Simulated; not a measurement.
# Li6MgBr8 (Fm-3m): Li_i (6-fold void), q = 0, part 2 of 3

One charge state (0) of a self-interstitial in Li6MgBr8 (Fm-3m), run in a cell of 60 host atoms with 1 Li put in.

Plane-wave PAW DFT, PBEsol; relaxation and single points of a defect supercell.

So far: The structure; Relaxation, PBEsol.

### 3. Single point

Level of this step: plane-wave PAW DFT, PBEsol; single point of a neutral defect supercell on the structure relaxed with PBEsol.

Defect states can disperse in a cell of this size, so the energy is taken again at a 2×2×2 shifted mesh, on the relaxed structure. This run also reports how far each state near the gap is spread, and the spin density at the nuclei.

The sampling is now a 2×2×2 shifted mesh.

The input, q0_M1.point/input.yaml:

```yaml
crystal:
  checkpoint: "../q0_M1.relax.run"
  host: checkpoint
basis:
  ecutwfc: 420
  xc_grid: 2
hamiltonian:
  xc: pbesol
kpoints:
  mp_grid: { grid: [2, 2, 2], shift: [0.5, 0.5, 0.5] }
magnetization:
  spin_polarized: true
  initial_magnetization: 1
  spin_locking: { lock_magnetization: hard }
scf:
  occupations: { method: fermi_dirac, width: 0.01 }
  max_iter: 100
output:
  forces: true
  eigenvalues: true
  charged_corrections:
    epsilon: 3.52
    static_epsilon: 11.03
    defect_position: [0.5, 0.5, 0.5]
  eigenstates: { localisation: true }
  populations: true
  efg: {}
  band_densities: [{ bands: [v1, v1] }, { bands: [c1, c1] }]
  write_density: true
  write_potential: true
  volumetric_format: npy
checkpoint:
  read: "../q0_M1.relax.run"
  write: "../q0_M1.point.run"
  compress: false
  write_wavefunctions: false
  write_every: 100000
```

Command:

```sh
> dft run input.yaml --threads 4 --pin off --max-ram 7536MiB --backend cpu --events-out ev --progress --plain --runs-dir out
```

Numbers of over 12 decimals in the logs are rounded to 6 here.

The program printed:

```text
[...]
crystal.checkpoint: the structure is that of <dir>, a `relax` run, at its step 4: its result, under pbesol at a charge of 0 e; 61 atoms read, 0 with a starting moment; crystal.structure_sha256 for this input is
[...]
Crystal: 61 atoms, lattice volume = 1276.281 Å³
Basis set: ecut = 420 eV, 24885 PW (Γ), exchange–correlation on 150×150×150 points (8 copies of the dense FFT grid, shifted against one another)
Bands: 231, of which v1, the nominal top of the filled ones, is band 170 counted from 1 (169 counted from 0)
Symmetry: 1 space group operations
[...]
k-points: 4 of 8 (time reversal used)
[...]
Stability of the state it starts from, as read at its close in the collinear treatment: not read negative (Ritz values of 1 − χ₀K, real part plus size of imaginary part, from 1.0 to 1.4, by its mixing steps under no symmetry); [...]
Starting moments: Σ|m| = 1 μB on 61 of 61 sites; this step starts from the density that it was given
[...]
iter 1 solved again at ethr=1.64e-6 eV; its pass at ethr=3.10e-3 eV (dr2=5.55e-3 eV) is discarded
[...]
SCF iter   6: F=-100381.976097 eV  HF=-100381.976097 eV  |F-HF|=8.88e-10  |Δ(HF+E_count)|=   3.77e-8  Δρ=2.79e-7 (↑2.79e-7 ↓2.41e-7)  dr2=3.25e-9  dr2_m=1.35e-10  M=1.000 μB ∫|m|=1.036 μB  ethr=1.15e-11  ⟨swp⟩=8.1  Hψ=10025  notcnv=0
SCF 1 converged in 6 iterations: F = -100381.976097 eV  dr2 = 3.25e-9
[...]
SCF converged after 6 iterations
[...]
Magnetization: 1.0000 μB (170.0000 up, 169.0000 down)
Absolute magnetization: 1.0397 μB (∫|ρ↑−ρ↓|, with the PAW one-centre terms)
[...]
Per-site moments (μB) at R_I (Å): [(0.000507957, 1.117464), (0.000687474, 1.100767), (0.000511853, 1.116978), [... 58 left out ...]
Free energy (F): -100381.976097 eV
[...]
Internal energy: -100381.976097 eV  (E = F + TS)
E sigma→0 (E₀):  -100381.976097 eV
Fermi energy:    7.465104 (↑ 7.749904, ↓ 4.979568) eV
[...]
--- Forces (eV/Å), atoms counted from 1 ---
  atom   1  Li    -0.00040946     0.00151693    -0.00007347
  atom   2  Li    -0.00223794     0.00035872     0.00171357
  [... 9 atoms left out ...]
  atom  12  Li    -0.00067716     0.00047227    -0.00077485
  [... 1 atom left out ...]
  atom  14  Li     0.00204990     0.00207638    -0.00008788
  [... 6 atoms left out ...]
  atom  21  Li     0.00224154     0.00106164     0.00235996
  [... 17 atoms left out ...]
  atom  39  Br     0.03251797     0.00187064     0.02054649
  [... 4 atoms left out ...]
  atom  44  Br     0.00847841    -0.03143376    -0.03238069
  [... 1 atom left out ...]
  atom  46  Br    -0.00673088     0.02841096     0.03089001
  [... 5 atoms left out ...]
  atom  52  Br    -0.02900654    -0.02401293     0.00248108
  [... 3 atoms left out ...]
  atom  56  Br     0.02671855     0.02606769    -0.00211176
  [... 3 atoms left out ...]
  atom  60  Br    -0.03491653     0.00101814    -0.02094952
  atom  61  Li    -0.00007140    -0.00262228     0.00038462
  max |Σ_I F_I| component: 2.57e-5 eV/Å
--- PAW observables at the nuclei: V_zz in 10²¹ V/m², potentials from the cell's mean, atoms counted from 1 ---
  [... 22 lines on atoms farther from the defect left out ...]
  atom  12  Li V_zz =    +0.004776   η = 0.7652   by run symmetry: allowed
            electrostatic potential = -165.951637 V   contact ρ = 92.818653 e/Å³   contact ρ_s (e/Å³): all electrons +0.004832, valence +0.004741
  [... 2 lines on atoms farther from the defect left out ...]
  atom  14  Li V_zz =    +0.003373   η = 0.2740   by run symmetry: allowed
[...]
atom  21  Li V_zz =    +0.003147   η = 0.5943   by run symmetry: allowed
[...]
atom  39  Br V_zz =    +5.869331   η = 0.0140   by run symmetry: allowed
[...]
atom  44  Br V_zz =    +5.825703   η = 0.0087   by run symmetry: allowed
[...]
atom  46  Br V_zz =    +5.785112   η = 0.0072   by run symmetry: allowed
[...]
atom  52  Br V_zz =    +5.877057   η = 0.0129   by run symmetry: allowed
[...]
atom  56  Br V_zz =    +5.820674   η = 0.0096   by run symmetry: allowed
[...]
atom  60  Br V_zz =    +5.859068   η = 0.0200   by run symmetry: allowed
[...]
atom  61  Li V_zz =    -0.004079   η = 0.3563   by run symmetry: allowed
[...]
--- Band table (eV; the first three rows and the last of 8) ---
[...]
[... further k-points left out ...]
--- Löwdin populations: 61 sites ---
  site symbol       q [e]    m [muB]
     0     Li      2.3986     0.0047
     1     Li      2.3989     0.0042
  [... 9 atoms left out ...]
    11     Li      2.4003     0.0040
  [... 1 atom left out ...]
    13     Li      2.4004     0.0042
  [... 6 atoms left out ...]
    20     Li      2.4005     0.0042
  [... 17 atoms left out ...]
    38     Br      7.5586     0.0098
  [... 4 atoms left out ...]
    43     Br      7.5583     0.0105
  [... 1 atom left out ...]
    45     Br      7.5585     0.0105
  [... 5 atoms left out ...]
    51     Br      7.5584     0.0099
  [... 3 atoms left out ...]
    55     Br      7.5587     0.0098
  [... 3 atoms left out ...]
    59     Br      7.5587     0.0098
    60     Li      2.4431     0.0664
  spilling = 0.007509 (of n_electrons = 339.000000)
--- Band densities, each state counted as filled ---
  window                                       electrons  max residual (eV)  cut levels
  bands: [v1, v1]                    1.000000 + 1.000000             3.0e-4           0
  bands: [c1, c1]                    1.000000 + 1.000000             3.1e-4           0
```

It took 2.3 min on 4 threads of Intel Xeon 6975P-C (Granite Rapids), shared host; peak memory 5.5 GiB; 8.1 min of CPU time.

Under PBEsol at a 2×2×2 shifted mesh the largest force component on this structure is 0.04 eV/Å.

From eigenstates.tsv, first k-point; energies on the run's zero. The participation number counts the atoms that a state is spread over, of 61; bands count from 0.

```
spin  band  energy (eV)  occupation  participation  largest share on  share
down   163        2.187        1.00           36.1              Br48   0.04
down   164        2.327        1.00           29.5              Br45   0.07
down   165        2.328        1.00           29.2              Br37   0.06
down   166        2.337        1.00           32.1              Br50   0.04
down   167        2.411        1.00           35.4              Br45   0.05
down   168        2.414        1.00           35.2              Br49   0.04
down   169        7.530        0.00           22.8              Mg26   0.10
down   170        8.143        0.00           58.7              Li61   0.02
down   171        8.277        0.00           54.8              Mg26   0.04
down   172        8.340        0.00           10.6              Mg26   0.25
down   173        8.351        0.00           10.3              Mg27   0.24
  up   164        2.321        1.00           29.5              Br45   0.07
  up   165        2.322        1.00           29.2              Br37   0.06
  up   166        2.330        1.00           32.3              Br50   0.04
  up   167        2.405        1.00           35.3              Br45   0.05
  up   168        2.407        1.00           35.1              Br49   0.04
  up   169        7.381        1.00           20.0              Mg26   0.11
  up   170        8.100        0.00           56.9              Li61   0.03
  up   171        8.168        0.00            9.9              Mg26   0.26
  up   172        8.189        0.00           10.0              Mg27   0.23
  up   173        8.242        0.00           55.0              Mg27   0.03
  up   174        8.555        0.00            8.1              Mg25   0.32
```

Under PBEsol at the first k-point of a 2×2×2 shifted mesh, the highest filled state is spin up, spread over 20 of 61 atoms, and the lowest empty one, 0.15 eV above it, is spin down, spread over 23 of 61 atoms.

Valence electrons by atom (Löwdin), nearest atoms first, with the excess over far atoms of the same element, which can also hold differences between inequivalent host sites (the log counts sites from 0):

| atom | distance from the centre (Å) | electrons | excess |
| --- | --- | --- | --- |
| Li61 | 0.01 | 2.443 | 0.044 |
| Br46 | 2.68 | 7.559 | 0.001 |
| Br52 | 2.69 | 7.558 | 0.001 |
| Br44 | 2.69 | 7.558 | 0.001 |
| Br60 | 2.69 | 7.559 | 0.001 |
| Br56 | 2.70 | 7.559 | 0.001 |
| Br39 | 2.70 | 7.559 | 0.001 |
| Li14 | 3.90 | 2.400 | 0.001 |

The largest moments in the atoms' spheres: Mg26 0.07, Mg28 0.07, Mg27 0.07, Li61 0.04, Mg25 0.02, Br57 0.01 μB.

Contact couplings A = (2/3) μ0 ge μB gN μN ρs / (2S h), for each element's most abundant magnetic isotope:

| atom | isotope | distance from the centre (Å) | contact spin density (e/Å³) | A (MHz) |
| --- | --- | --- | --- | --- |
| Br44 | 79Br | 2.69 | 2.08 | 346.6 |
| Br46 | 79Br | 2.68 | 2.06 | 342.3 |
| Br52 | 79Br | 2.69 | 1.98 | 329.6 |
| Br56 | 79Br | 2.70 | 1.96 | 326.2 |
| Br39 | 79Br | 2.70 | 1.95 | 324.3 |
| Br60 | 79Br | 2.69 | 1.94 | 323.9 |
| Br50 | 79Br | 6.04 | 1.46 | 243.9 |
| Br54 | 79Br | 6.05 | 1.46 | 243.6 |
| Br57 | 79Br | 6.04 | 1.46 | 243.5 |
| Br38 | 79Br | 6.05 | 1.46 | 243.0 |

Spin density in the ac plane at fractional y = 0.500, through the centre, with atoms of Li and Mg and Br within 0.45 Å of it.

Ten even steps from '0' (-0.14 × 1e-2 e/Å³) to '9' (1.25 × 1e-2 e/Å³), each cell a mean:
```
222222013312666657512420122222
222221012112688887411221122222
322211101012467765311110112222
322111110111111111111001111122
111111111110111111011111111111
111001111100132132100111110111
442101111110110011001111100134
221111111111100001111110111112
222211000112233332211100011222
676421111012344544321011013566
579730231013443345431023115896
969830120014535734530012016977
769830221014534534430023115986
688620131013444444421022114787
444311110112344443321011012344
111111000111122222111100111111
432101111111000000011111110124
232101111100121122101111110132
100011111100122132101111111010
211111111111100001111111111112
322211100011233333211001111223
222221111112578986311110112222
222221013212687678511321122222
222232113412656856512411122222
```
Columns run along a (10.8 Å), rows up along c (10.8 Å). Atoms in or near the plane, at fractional coordinates: Li at (0.25, 0.76), Li at (0.76, 0.24), Li at (0.25, 0.25), Li at (0.76, 0.75), Mg at (0.00, 0.50), Mg at (0.50, 0.00), Br at (0.25, 0.00), Br at (0.75, 0.50), Br at (0.25, 0.50), Br at (0.75, 0.00), Br at (0.00, 0.25), Br at (0.50, 0.75), Br at (0.00, 0.75), Br at (0.50, 0.25) and more.

Valence density in the ac plane at fractional y = 0.500, through the centre, with atoms of Li and Mg and Br within 0.45 Å of it. It is the smooth field of the valence electrons, not physical close to the nuclei.

Ten steps, logarithmic in the rise over the least value, from '0' (0 e/Å³) to '9' (21 e/Å³), each cell a mean:
```
000013333331137861123333321000
000012333311002210012333210000
000000111100001110001121100000
221000000000112221000000000112
332100242000233333100133001233
233200576101233233210376201233
333200354001233333200255101233
332100000000123332100000000133
211000011000011211000011000012
110001222210000000001222210001
631012333321002310013333321014
972123322331016740123323421148
861113333321015630023333321137
310012333310000100012333210012
110001121100001110001111100011
321100000000122221000000000122
333100121001233332100011001233
233210475101233233200366201233
333200465101233333100366201233
332100011000123332100011000123
110000011000011211000011000011
000001222210001100001222110000
000012333321014530113333320000
000013322331149972123323321000
```
Columns run along a (10.8 Å), rows up along c (10.8 Å). Atoms in or near the plane, at fractional coordinates: Li at (0.25, 0.76), Li at (0.76, 0.24), Li at (0.25, 0.25), Li at (0.76, 0.75), Mg at (0.00, 0.50), Mg at (0.50, 0.00), Br at (0.25, 0.00), Br at (0.75, 0.50), Br at (0.25, 0.50), Br at (0.75, 0.00), Br at (0.00, 0.25), Br at (0.50, 0.75), Br at (0.00, 0.75), Br at (0.50, 0.25) and more.

Electrostatic potential energy in the ac plane at fractional y = 0.500, through the centre, with atoms of Li and Mg and Br within 0.45 Å of it. With pseudopotentials it is smooth inside the atoms' cores, unlike the true potential.

Values in eV, 13 rows by 16 columns, each cell a mean:
```
  9   9   5 -31 -45  -5   3 -22 -32  -1   2 -37 -45  -2   9   9
  7   8   8   5   4   7   7   3   2   6   7   4   4   7   8   7
-41  -3   5  -9 -11   4   4 -32 -43  -3   5  -6 -13   3   3 -32
-60  -9   4 -12 -15   4   2 -48 -61  -9   5  -9 -18   2   0 -49
 -2   6   7   5   5   7   7   1  -1   6   7   5   4   7   7   1
-16   1   5 -17 -26   1   6  -1  -3   5   4 -21 -27   1   4 -10
-55  -5   0 -53 -67 -14   4 -15 -23   2  -1 -57 -65 -10   0 -40
 -5   4   6  -7 -13   4   7   3   1   6   6  -7 -10   4   5  -3
-12   4   7   4   3   6   6  -7 -12   5   7   4   3   6   6  -6
-67 -13   4 -16 -20   3   0 -56 -67 -11   5 -12 -23   0   0 -54
-26   1   6  -3  -5   5   5 -19 -27   1   6  -1  -6   4   5 -17
  8   9   8   2  -1   6   6   2   1   5   7   2   1   7   9   8
  9   9   3 -45 -60 -11   1 -32 -45  -3   0 -48 -56  -6   9   9
```
Columns run along a (10.8 Å; values clipped at the 3rd and 97th percentile), rows up along c (10.8 Å). Atoms in or near the plane, at fractional coordinates: Li at (0.25, 0.76), Li at (0.76, 0.24), Li at (0.25, 0.25), Li at (0.76, 0.75), Mg at (0.00, 0.50), Mg at (0.50, 0.00), Br at (0.25, 0.00), Br at (0.75, 0.50), Br at (0.25, 0.50), Br at (0.75, 0.00), Br at (0.00, 0.25), Br at (0.50, 0.75), Br at (0.00, 0.75), Br at (0.50, 0.25) and more.

(Part 2 of 3 ends here.)

[Logs are printed without paths, hosts, clocks, repeated set-up lines and the standing remarks that a program may print on its own settings, such as how far it seeks lower states.]

[Hosts, paths, dates, database ids (printed as entryN), source tags and the programs' standing remarks are cut or masked in the printed files.]

[A defect's name tells the site on which it was built; relaxed atoms can leave that site.]

[For some hosts the program warned that the k-mesh of the response run may be too coarse for force constants and the static dielectric constant; such warnings are not shown here.]
